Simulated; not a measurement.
## La3AlN (Pm-3m): vibrational entropy S against temperature, fitted and tested on a withheld row

System: La3AlN (Pm-3m), 3 La, 1 Al and 1 N in the cell. Cell as run: a = 5.027, b = 5.027, c = 5.027 Å, angles 90.0, 90.0, 90.0°, 5 atoms. From the study “La3AlN (Pm-3m): phonons and vibrational spectra”.

Method: DFT PBEsol, scalar-relativistic, plane waves, PAW; PAW set soft_1. Settings shared by all rows: cutoff 420 eV, 8×8×8 k-mesh, 2×2×2 q-mesh, Methfessel-Paxton occupations, smearing width 0.2 eV, PAW set soft 1. The program's warnings: eigensolver not converged. The phonon runs are without spin polarisation, although the cell has an odd electron count. Spin-orbit coupling is left out, which can matter for the heavy elements here. A phonon run warned that its eigensolver left some bands unconverged in a pass. These are harmonic frequencies at zero temperature: anharmonic shifts, linewidths and thermal expansion are left out.

Harmonic thermodynamic functions per atom, from the density of states. Interpolated from a 2×2×2 q mesh.

Computed values, one withheld:

```
temperature (K)  vibrational entropy S (J/mol-atom/K)
              0                                  0.00
             50                                  6.00
            100                                 15.45
            200                                 29.15
            300                                 38.40
            400                                 45.25
            500                                 50.66
            600                                 55.12
            700                                     ?
            800                                 62.21
            900                                 65.12
           1000                                 67.74
```

Q: What vibrational entropy S should the row at temperature = 700 K hold? Fit a suitable law to the other rows.

**Law.** At high temperature the harmonic entropy is S = 3R [ln(T/θ₀) + 1] + b/T², with kθ₀ the geometric mean of ħω, so S − 3R ln T is a straight line in 1/T² (3R = 24.943 J/(mol K), T in K). Only rows from 300 K up are used. In symbols, S − 3R ln T = c0 + c1 (10⁴/T²), with vibrational entropy S in J/mol-atom/K.

**Fit.** Least squares on 7 rows: the means are 0.0399084 for 10⁴/T² and -104.358 for S − 3R ln T; the sums about the means are Sxx = 0.00797109 and Sxy = 0.0549177. So c1 = Sxy/Sxx = 6.8896 and c0 = -104.358 − c1 × 0.0399084 = -104.633.

```
temperature (K)    10⁴/T²  S − 3R ln T  computed     fit  computed − fit
            300   0.11111    -103.8717     38.40  38.404          -0.004
            400    0.0625    -104.1975     45.25  45.245           0.005
            500      0.04    -104.3535     50.66  50.656           0.004
            600  0.027778    -104.4412     55.12  55.120           0.000
            800  0.015625    -104.5269     62.21  62.212          -0.002
            900  0.012346    -104.5549     65.12  65.127          -0.007
           1000      0.01    -104.5629     67.74  67.739           0.001
```

The intercept is 3R (1 − ln θ₀), so θ₀ = exp(1 − c0/3R) = 180 K, or 125 cm⁻¹.

**Prediction.** At temperature = 700 K, 10⁴/T² = 0.020408, the fit gives S − 3R ln T = -104.4924, so the law predicts 58.914 J/mol-atom/K. The computed value is 58.91 J/mol-atom/K, within one unit of its last digit of the prediction. The row lies between fitted rows, so this is an interpolation.

Cost of the run (DFPT phonons, PBEsol, La3AlN, 5 atoms, k-mesh 8×8×8, cutoff 420 eV, q-mesh 2×2×2): 6.7 min of wall time on 4 threads of Arm Neoverse V1, shared host.

[Logs are printed without paths, hosts, clocks, repeated set-up lines and the standing remarks that a program may print on its own settings, such as how far it seeks lower states.]

[Hosts, paths, dates, database ids (printed as entryN), source tags and the programs' standing remarks are cut or masked in the printed files.]
